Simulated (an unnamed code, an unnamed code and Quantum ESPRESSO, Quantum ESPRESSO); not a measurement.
# NiPSe3: Hubbard U from linear response

Aim: a Hubbard U for Ni in NiPSe3 from linear response.

Calculated with the unnamed code and Quantum ESPRESSO 7.5; functionals named at each step; plane waves, U on orthogonalised atomic orbitals unless named otherwise, collinear spin, no spin–orbit coupling.

## (1) The starting structure

It takes space group C2/m (No. 12, monoclinic). The conventional cell has a = 6.160 Å, b = 10.677 Å, c = 6.932 Å, α = 90.00°, β = 107.18°, γ = 90.00°. Nearest to Ni lie 6 Se at 2.50 to 2.51 Å. P has 1 P at 2.24 Å and 3 Se at 2.25 Å nearest. Se has 1 P at 2.25 Å and 2 Ni at 2.50 Å nearest. Se has 1 P at 2.25 Å and 2 Ni at 2.50 to 2.51 Å nearest. Farther neighbours and most contacts between anions are not listed.

Structure file:

```cif
data_structure
_symmetry_space_group_name_H-M 'P 1'
_symmetry_Int_Tables_number 1
_cell_length_a 6.1633
_cell_length_b 6.1633
_cell_length_c 6.9323
_cell_angle_alpha 98.488
_cell_angle_beta 98.488
_cell_angle_gamma 120.031
_cell_volume 217.81
loop_
_atom_site_label
_atom_site_type_symbol
_atom_site_fract_x
_atom_site_fract_y
_atom_site_fract_z
_atom_site_occupancy
Ni1 Ni 0.33335 0.66665 0.00000 1
Ni2 Ni 0.66665 0.33335 0.00000 1
P3 P 0.94359 0.94359 0.83080 1
P4 P 0.05641 0.05641 0.16920 1
Se5 Se 0.28155 0.28155 0.76885 1
Se6 Se 0.71845 0.71845 0.23115 1
Se7 Se 0.92276 0.56445 0.76895 1
Se8 Se 0.56445 0.92276 0.76895 1
Se9 Se 0.07724 0.43555 0.23105 1
Se10 Se 0.43555 0.07724 0.23105 1
```

The cell comes from a database of computed structures, and need not be the one that the compound takes in experiment.

## (2) The magnetic state

The response depends on the magnetic state, so a state is chosen first, with a typed U.

2 starts were run under PBE with U = 5.7 eV on Ni d, ortho-atomic projectors, Quantum ESPRESSO with GBRV potentials; the lowest per atom is taken, and its run is shown. Energies are taken at zero occupation width.

pw.in

```
&control
  calculation = 'scf'
  prefix = 'pw'
  outdir = './tmp/'
  pseudo_dir = './pseudo/'
  verbosity = 'low'
/
&system
  ibrav = 0
  nat = 10
  ntyp = 4
  ecutwfc = 45
  ecutrho = 360
  nbnd = 55
  occupations = 'smearing'
  smearing = 'fd'
  degauss = 0.00367493
  nspin = 2
  starting_magnetization(1) = 0.1111
  starting_magnetization(2) = -0.1111
/
&electrons
  conv_thr = 2.5e-08
  electron_maxstep = 120
  mixing_beta = 0.3
  mixing_mode = 'plain'
/
ATOMIC_SPECIES
  Ni1 58.6934 Ni.upf
  Ni2 58.6934 Ni.upf
  P 30.9738 P.upf
  Se 78.9710 Se.upf
CELL_PARAMETERS angstrom
  3.08018100 -5.33839600 0.00000000
  3.08018100 5.33839600 0.00000000
  -2.04752300 0.00000000 6.62303900
ATOMIC_POSITIONS crystal
  Ni1 0.33335100 0.66664900 0.00000000
  Ni2 0.66664900 0.33335100 0.00000000
  P 0.94358700 0.94358700 0.83079600
  P 0.05641300 0.05641300 0.16920400
  Se 0.28155000 0.28155000 0.76885100
  Se 0.71845000 0.71845000 0.23114900
  Se 0.92275600 0.56445400 0.76895200
  Se 0.56445400 0.92275600 0.76895200
  Se 0.07724400 0.43554600 0.23104800
  Se 0.43554600 0.07724400 0.23104800
K_POINTS automatic
  4 4 3 0 0 0
HUBBARD {ortho-atomic}
U Ni1-3d 5.7
U Ni2-3d 5.7
```

The run is started by

```bash
> OMP_NUM_THREADS=1 mpirun -n 8 pw.x -nk 8 -in pw.in > pw.out
```

The log of the run:

```text
Program PWSCF v.7.5 starts
[...]
unit-cell volume          =    1469.8429 (a.u.)^3
     number of atoms/cell      =           10
[...]
number of electrons       =        82.00
     number of Kohn-Sham states=           55
     kinetic-energy cutoff     =      45.0000  Ry
     charge density cutoff     =     360.0000  Ry
     scf convergence threshold =      2.5E-08
[...]
Exchange-correlation= SLA  PW   PBE  PBE
[...]
Hubbard projectors: ortho-atomic
     Hubbard parameters of DFT+U (Dudarev formulation) in eV:
[...]
atomic species   magnetization
[...]
2 Sym. Ops. (no inversion) found
[...]
number of k points=    17  Fermi-Dirac smearing, width (Ry)=  0.0037
[...]
Number of occupied Hubbard levels =   16.0000
     Atomic wfc used for Hubbard projectors are orthogonalized
[...]
iteration #  1     ecut=    45.00 Ry     beta= 0.30
[...]
Number of occupied Hubbard levels =   10.4067
     total energy              =    -969.66168187 Ry
     estimated scf accuracy    <      27.16856395 Ry
     total magnetization       =     0.00 Bohr mag/cell
     absolute magnetization    =     7.45 Bohr mag/cell
     iteration #  2     ecut=    45.00 Ry     beta= 0.30
[...]
total energy              =    -977.37955173 Ry
     estimated scf accuracy    <      27.62127005 Ry
     total magnetization       =    -0.00 Bohr mag/cell
[...]
k = 0.5002 0.0000-0.1555 (  7501 PWs)   bands (ev):
[...]
k =-0.2501-0.4329-0.0773 (  7492 PWs)   bands (ev):
[...]
k =-0.2501-0.4329 0.2329 (  7486 PWs)   bands (ev):
[...]
k =-0.2501-0.4329-0.3875 (  7497 PWs)   bands (ev):
[...]
k = 0.0000-0.2886 0.0000 (  7486 PWs)   bands (ev):
[...]
k = 0.0000-0.2886 0.3102 (  7507 PWs)   bands (ev):
[...]
k =-1.0005 0.0000-0.3093 (  7462 PWs)   bands (ev):
[...]
10.2856  11.0607  11.0631  12.3363  12.6836  13.0220  13.1656
          k =-1.0005 0.0000 0.0009 (  7476 PWs)   bands (ev):
[...]
3.9516   4.2770   4.4251   4.6645   4.7712   5.1175   5.4215   6.0172
     6.1956   7.9633   8.0332   8.4916   8.6557   9.4793   9.9124  10.0158
    10.4420  10.9725  11.6644  12.5596  12.8509  12.9874  13.3438
     the Fermi energy is     7.2013 ev
!    total energy              =    -979.02083867 Ry
     estimated scf accuracy    <       0.00000001 Ry
     smearing contrib. (-TS)   =      -0.00000008 Ry
     internal energy E=F+TS    =    -979.02083859 Ry
     The total energy is F=E-TS. E is the sum of the following terms:
     one-electron contribution =    -803.02876690 Ry
     hartree contribution      =     433.84948449 Ry
     xc contribution           =    -261.37586574 Ry
     ewald contribution        =    -348.70158704 Ry
     Hubbard energy            =       0.23589660 Ry
     total magnetization       =    -0.00 Bohr mag/cell
     absolute magnetization    =     3.51 Bohr mag/cell
     convergence has been achieved in  20 iterations
=------------------------------------------------------------------------------=
   JOB DONE.
=------------------------------------------------------------------------------=
```

Wall time 2.2 min (8 MPI ranks of Arm Neoverse V1, shared host); peak memory 2.1 GiB; 18 min of CPU time.

```csv
start,atoms,final state,energy (meV an atom)
parallel ++,10,ferromagnetic,8.5
compensated +−,10,antiferromagnetic,0.0
```

Spin moment in the sphere by atom:

```csv
atom,spin moment in the sphere (μB)
Ni1,1.38
Ni2,-1.38
P3,0.00
P4,0.00
Se5,0.00
Se6,0.00
Se7,0.00
Se8,0.00
Se9,0.00
Se10,0.00
```

## (3) Reference state for the response (PBE, q = 0 alone, QE, GBRV)

The response needs a tightly converged ground state with the Hubbard machinery on and a vanishing or chosen U.

The potential files are GBRV's for PBE; pw.x takes the functional from them.

Edit pw.in of step 2 so:

```diff
@@ -18,7 +18,7 @@
   nspin = 2
-  starting_magnetization(1) = 0.1111
-  starting_magnetization(2) = -0.1111
+  starting_magnetization(1) = 0.0833
+  starting_magnetization(2) = -0.0833
 /
 &electrons
-  conv_thr = 2.5e-08
+  conv_thr = 2.5e-11
   electron_maxstep = 120
@@ -50,3 +50,3 @@
 HUBBARD {ortho-atomic}
-U Ni1-3d 5.7
-U Ni2-3d 5.7
+U Ni1-3d 1e-08
+U Ni2-3d 1e-08
```

The log of the run:

```text
[banner, memory and clock lines left out]
Program PWSCF v.7.5 starts
[...]
unit-cell volume          =    1469.8429 (a.u.)^3
     number of atoms/cell      =           10
[...]
number of electrons       =        82.00
     number of Kohn-Sham states=           55
     kinetic-energy cutoff     =      45.0000  Ry
     charge density cutoff     =     360.0000  Ry
     scf convergence threshold =      2.5E-11
[...]
Exchange-correlation= SLA  PW   PBE  PBE
[...]
Hubbard projectors: ortho-atomic
     Hubbard parameters of DFT+U (Dudarev formulation) in eV:
[...]
atomic species   magnetization
[...]
2 Sym. Ops. (no inversion) found
[...]
number of k points=    17  Fermi-Dirac smearing, width (Ry)=  0.0037
[...]
Number of occupied Hubbard levels =   16.0000
     Atomic wfc used for Hubbard projectors are orthogonalized
[...]
iteration #  1     ecut=    45.00 Ry     beta= 0.30
[...]
Number of occupied Hubbard levels =    6.9315
     total energy              =    -958.89740670 Ry
     estimated scf accuracy    <      50.79684522 Ry
     total magnetization       =     0.00 Bohr mag/cell
     absolute magnetization    =     2.66 Bohr mag/cell
     iteration #  2     ecut=    45.00 Ry     beta= 0.30
[...]
total energy              =    -979.15245629 Ry
     estimated scf accuracy    <      50.08778226 Ry
[...]
k = 0.5002 0.0000 0.1546 (  7489 PWs)   bands (ev):
[...]
k = 0.5002 0.0000 0.4648 (  7482 PWs)   bands (ev):
[...]
k = 0.5002 0.0000-0.1555 (  7501 PWs)   bands (ev):
[...]
k =-0.2501-0.4329-0.0773 (  7492 PWs)   bands (ev):
[...]
k =-0.2501-0.4329 0.2329 (  7486 PWs)   bands (ev):
[...]
k =-0.2501-0.4329-0.3875 (  7497 PWs)   bands (ev):
[...]
k = 0.0000-0.2886 0.0000 (  7486 PWs)   bands (ev):
[...]
k = 0.0000-0.2886 0.3102 (  7507 PWs)   bands (ev):
[...]
k =-1.0005 0.0000-0.3093 (  7462 PWs)   bands (ev):
[...]
10.2296  11.0698  11.0702  12.3453  12.7392  13.0342  13.1799
          k =-1.0005 0.0000 0.0009 (  7476 PWs)   bands (ev):
[...]
5.0020   5.0642   5.2698   5.3468   5.6695   5.7821   5.9609   6.4944
     6.7528   7.5007   7.5779   8.3471   8.6820   9.4635   9.9449  10.0503
    10.3965  10.9793  11.6820  12.5757  12.8512  13.0380  13.3511
     the Fermi energy is     7.1983 ev
!    total energy              =    -979.31271618 Ry
     estimated scf accuracy    <          1.2E-11 Ry
     smearing contrib. (-TS)   =      -0.00071863 Ry
     internal energy E=F+TS    =    -979.31199755 Ry
     The total energy is F=E-TS. E is the sum of the following terms:
     one-electron contribution =    -804.02455348 Ry
     hartree contribution      =     434.61568995 Ry
     xc contribution           =    -261.20154698 Ry
     ewald contribution        =    -348.70158704 Ry
     Hubbard energy            =       0.00000000 Ry
     total magnetization       =     0.00 Bohr mag/cell
     absolute magnetization    =     2.61 Bohr mag/cell
     convergence has been achieved in  23 iterations
```

It took 2.6 min on 8 MPI ranks; peak memory 2.1 GiB.

Numbers from this step:

```yaml
magnetization: 0 μB
final_state: antiferromagnetic
largest_moment: 0.91 μB
```

The largest moment is 0.91 μB here against 1.38 μB in the state chosen above, so the response is measured on a state that differs from it.

## (4) Reference state for the response, fixed occupations (PBE, q = 0 alone, QE, GBRV)

hp.x divides by the density of states at the Fermi energy when occupations are smeared, so a state with whole occupations is run again with fixed ones.

Edit pw.in of step 3 so:

```diff
@@ -14,8 +14,5 @@
   nbnd = 55
-  occupations = 'smearing'
-  smearing = 'fd'
-  degauss = 0.00367493
+  occupations = 'fixed'
+  tot_magnetization = 0
   nspin = 2
-  starting_magnetization(1) = 0.0833
-  starting_magnetization(2) = -0.0833
 /
@@ -26,2 +23,4 @@
   mixing_mode = 'plain'
+  startingpot = 'file'
+  startingwfc = 'file'
 /
```

The log of the run:

```text
[banner, memory and clock lines left out]
Program PWSCF v.7.5 starts
[...]
unit-cell volume          =    1469.8429 (a.u.)^3
     number of atoms/cell      =           10
[...]
number of electrons       =        82.00 (up:  41.00, down:  41.00)
     number of Kohn-Sham states=           55
     kinetic-energy cutoff     =      45.0000  Ry
     charge density cutoff     =     360.0000  Ry
     scf convergence threshold =      2.5E-11
[...]
Exchange-correlation= SLA  PW   PBE  PBE
[...]
Hubbard projectors: ortho-atomic
     Hubbard parameters of DFT+U (Dudarev formulation) in eV:
[...]
atomic species   magnetization
[...]
2 Sym. Ops. (no inversion) found
[...]
number of k points=    17
[...]
Number of occupied Hubbard levels =   17.2789
     Atomic wfc used for Hubbard projectors are orthogonalized
[...]
iteration #  1     ecut=    45.00 Ry     beta= 0.30
[...]
Number of occupied Hubbard levels =   17.2740
[...]
total energy              =    -979.31251333 Ry
     estimated scf accuracy    <       0.00001827 Ry
     total magnetization       =    -0.00 Bohr mag/cell
     absolute magnetization    =     2.64 Bohr mag/cell
     iteration #  2     ecut=    45.00 Ry     beta= 0.30
[...]
total energy              =    -979.31251314 Ry
     estimated scf accuracy    <       0.00003212 Ry
     total magnetization       =    -0.00 Bohr mag/cell
[...]
k =-0.5002-0.2886-0.1546 (  7474 PWs)   bands (ev):
[...]
k =-0.5002-0.2886 0.1555 (  7487 PWs)   bands (ev):
[...]
k = 0.5002 0.0000 0.1546 (  7489 PWs)   bands (ev):
[...]
k = 0.5002 0.0000 0.4648 (  7482 PWs)   bands (ev):
[...]
k = 0.5002 0.0000-0.1555 (  7501 PWs)   bands (ev):
[...]
k =-0.2501-0.4329-0.0773 (  7492 PWs)   bands (ev):
[...]
k =-0.2501-0.4329 0.2329 (  7486 PWs)   bands (ev):
[...]
k =-0.2501-0.4329-0.3875 (  7497 PWs)   bands (ev):
[...]
k = 0.0000-0.2886 0.0000 (  7486 PWs)   bands (ev):
[...]
k = 0.0000-0.2886 0.3102 (  7507 PWs)   bands (ev):
[...]
k =-1.0005 0.0000-0.3093 (  7462 PWs)   bands (ev):
[...]
10.2301  11.0698  11.0705  12.3459  12.7390  13.0340  13.1800
          k =-1.0005 0.0000 0.0009 (  7476 PWs)   bands (ev):
[...]
4.9954   5.0579   5.2636   5.3423   5.6645   5.7785   5.9575   6.4888
     6.7471   7.5014   7.5798   8.3478   8.6815   9.4645   9.9451  10.0505
    10.3969  10.9796  11.6818  12.5758  12.8510  13.0381  13.3510
     highest occupied, lowest unoccupied level (ev):     7.1316    7.3336
!    total energy              =    -979.31252220 Ry
     estimated scf accuracy    <          6.9E-12 Ry
     The total energy is the sum of the following terms:
     one-electron contribution =    -804.00306023 Ry
     hartree contribution      =     434.59593559 Ry
     xc contribution           =    -261.20381052 Ry
     ewald contribution        =    -348.70158704 Ry
     Hubbard energy            =       0.00000000 Ry
     total magnetization       =     0.00 Bohr mag/cell
     absolute magnetization    =     2.66 Bohr mag/cell
     convergence has been achieved in  12 iterations
```

Wall time 75 s (8 MPI ranks); peak memory 2.3 GiB.

Numbers from this step:

```
magnetization  : 0 μB
final state    : antiferromagnetic
largest moment : 0.924 μB
```

The largest moment is 0.92 μB here against 1.38 μB in the state chosen above, so the response is measured on a state that differs from it.

## (5) PBE, q = 0 alone, QE, GBRV

The cheapest recipe shifts the site in the one cell. hp.x does this by perturbation theory on a saved ground state with a vanishing U.

hp.in

```
&inputhp
  prefix = 'pw'
  outdir = './tmp/'
  nq1 = 1, nq2 = 1, nq3 = 1
  conv_thr_chi = 1.0e-06
  iverbosity = 2
/
```

The run is started by

```bash
> OMP_NUM_THREADS=1 mpirun -n 8 hp.x -nk 8 -in hp.in > hp.out
```

The log of the run:

```text
Program HP v.7.5 starts
[...]
Calculation of Hubbard parameters using the HP code based on DFPT
[...]
Exchange-correlation= PBE
[...]
unit-cell volume          =     1469.8429 (a.u.)^3
     number of atoms/cell      =            10
[...]
Input Hubbard parameters (in eV):
[...]
The grid of q-points ( 1, 1, 1)  (  1 q-points ) :
[...]
Calculation for q #   1 = (   0.0000000   0.0000000   0.0000000 )
[...]
G cutoff = 1236.9835  ( 169519 G-vectors)     FFT grid: ( 72, 72, 80)
     G cutoff =  618.4918  (  59861 G-vectors)  smooth grid: ( 50, 50, 60)
[...]
Atomic wfc used for the projector on the Hubbard manifold are orthogonalized
[...]
atom #  1   q point #   1   iter #   1
      chi:   1  -0.5409045600
      chi:   2   0.1397179595
[...]
atom #  1   q point #   1   iter #   2
      chi:   1   1.4426280654   residue:    1.9835326254
      chi:   2  -0.8580401659   residue:    0.9977581254
[...]
atom #  1   q point #   1   iter #   3
      chi:   1  -0.0921836335   residue:    1.5348116989
[...]
atom #  1   q point #   1   iter #  12
      chi:   1  -0.1060548671   residue:    0.0000513362
      chi:   2  -0.0009409132   residue:    0.0000025866
[...]
atom #  1   q point #   1   iter #  13
```

Run time: 13 min. Hardware: 8 MPI ranks; peak memory 3.1 GiB.

The run was stopped unfinished when the time set aside for it ran out, so what it printed is not taken as a result.

## (6) Reference state for the response (PBE, q = 0 alone, QE, GBRV)

The response needs a tightly converged ground state with the Hubbard machinery on and a vanishing or chosen U.

Edit pw.in of step 4 so:

```diff
@@ -14,5 +14,8 @@
   nbnd = 55
-  occupations = 'fixed'
-  tot_magnetization = 0
+  occupations = 'smearing'
+  smearing = 'fd'
+  degauss = 0.00367493
   nspin = 2
+  starting_magnetization(1) = 0.0833
+  starting_magnetization(2) = -0.0833
 /
@@ -23,4 +26,2 @@
   mixing_mode = 'plain'
-  startingpot = 'file'
-  startingwfc = 'file'
 /
```

The run is started by

```bash
> OMP_NUM_THREADS=1 mpirun -n 8 pw.x -nk 8 -in pw.in > pw.out
```

The log of the run:

```text
[banner, memory and clock lines left out]
Program PWSCF v.7.5 starts
[...]
unit-cell volume          =    1469.8429 (a.u.)^3
     number of atoms/cell      =           10
[...]
number of electrons       =        82.00
     number of Kohn-Sham states=           55
     kinetic-energy cutoff     =      45.0000  Ry
     charge density cutoff     =     360.0000  Ry
     scf convergence threshold =      2.5E-11
[...]
Exchange-correlation= SLA  PW   PBE  PBE
[...]
Hubbard projectors: ortho-atomic
     Hubbard parameters of DFT+U (Dudarev formulation) in eV:
[...]
atomic species   magnetization
[...]
2 Sym. Ops. (no inversion) found
[...]
number of k points=    17  Fermi-Dirac smearing, width (Ry)=  0.0037
[...]
Number of occupied Hubbard levels =   16.0000
     Atomic wfc used for Hubbard projectors are orthogonalized
[...]
iteration #  1     ecut=    45.00 Ry     beta= 0.30
[...]
Number of occupied Hubbard levels =    6.9315
     total energy              =    -958.89740670 Ry
     estimated scf accuracy    <      50.79684522 Ry
     total magnetization       =     0.00 Bohr mag/cell
     absolute magnetization    =     2.66 Bohr mag/cell
     iteration #  2     ecut=    45.00 Ry     beta= 0.30
[...]
total energy              =    -979.15245629 Ry
     estimated scf accuracy    <      50.08778226 Ry
[...]
k = 0.5002 0.0000 0.1546 (  7489 PWs)   bands (ev):
[...]
k = 0.5002 0.0000 0.4648 (  7482 PWs)   bands (ev):
[...]
k = 0.5002 0.0000-0.1555 (  7501 PWs)   bands (ev):
[...]
k =-0.2501-0.4329-0.0773 (  7492 PWs)   bands (ev):
[...]
k =-0.2501-0.4329 0.2329 (  7486 PWs)   bands (ev):
[...]
k =-0.2501-0.4329-0.3875 (  7497 PWs)   bands (ev):
[...]
k = 0.0000-0.2886 0.0000 (  7486 PWs)   bands (ev):
[...]
k = 0.0000-0.2886 0.3102 (  7507 PWs)   bands (ev):
[...]
k =-1.0005 0.0000-0.3093 (  7462 PWs)   bands (ev):
[...]
10.2296  11.0698  11.0702  12.3453  12.7392  13.0342  13.1799
          k =-1.0005 0.0000 0.0009 (  7476 PWs)   bands (ev):
[...]
5.0020   5.0642   5.2698   5.3468   5.6695   5.7821   5.9609   6.4944
     6.7528   7.5007   7.5779   8.3471   8.6820   9.4635   9.9449  10.0503
    10.3965  10.9793  11.6820  12.5757  12.8512  13.0380  13.3511
     the Fermi energy is     7.1983 ev
!    total energy              =    -979.31271618 Ry
     estimated scf accuracy    <          1.2E-11 Ry
     smearing contrib. (-TS)   =      -0.00071863 Ry
     internal energy E=F+TS    =    -979.31199755 Ry
     The total energy is F=E-TS. E is the sum of the following terms:
     one-electron contribution =    -804.02455348 Ry
     hartree contribution      =     434.61568995 Ry
     xc contribution           =    -261.20154698 Ry
     ewald contribution        =    -348.70158704 Ry
     Hubbard energy            =       0.00000000 Ry
     total magnetization       =     0.00 Bohr mag/cell
     absolute magnetization    =     2.61 Bohr mag/cell
     convergence has been achieved in  23 iterations
```

Wall time 2.6 min (8 MPI ranks); peak memory 2.1 GiB; 21 min of CPU time.

Read from the output:

```yaml
magnetization: 0 μB
final_state: antiferromagnetic
largest_moment: 0.91 μB
```

The largest moment is 0.91 μB here against 1.38 μB in the state chosen above, so the response is measured on a state that differs from it.

(Continued in part 2 of 3.)

[Logs and program files are shortened in this print: banners, set-up blocks, solver, clock and traceback lines can be left out without a mark of their own.]

[Logs are printed without paths, hosts, clocks, repeated set-up lines and the standing remarks that a program may print on its own settings, such as how far it seeks lower states.]

[Hosts, paths, dates, database ids (printed as entryN), source tags and the programs' standing remarks are cut or masked in the printed files.]

[Where a cell is said to come from a database of computed structures, the database is the Materials Project.]
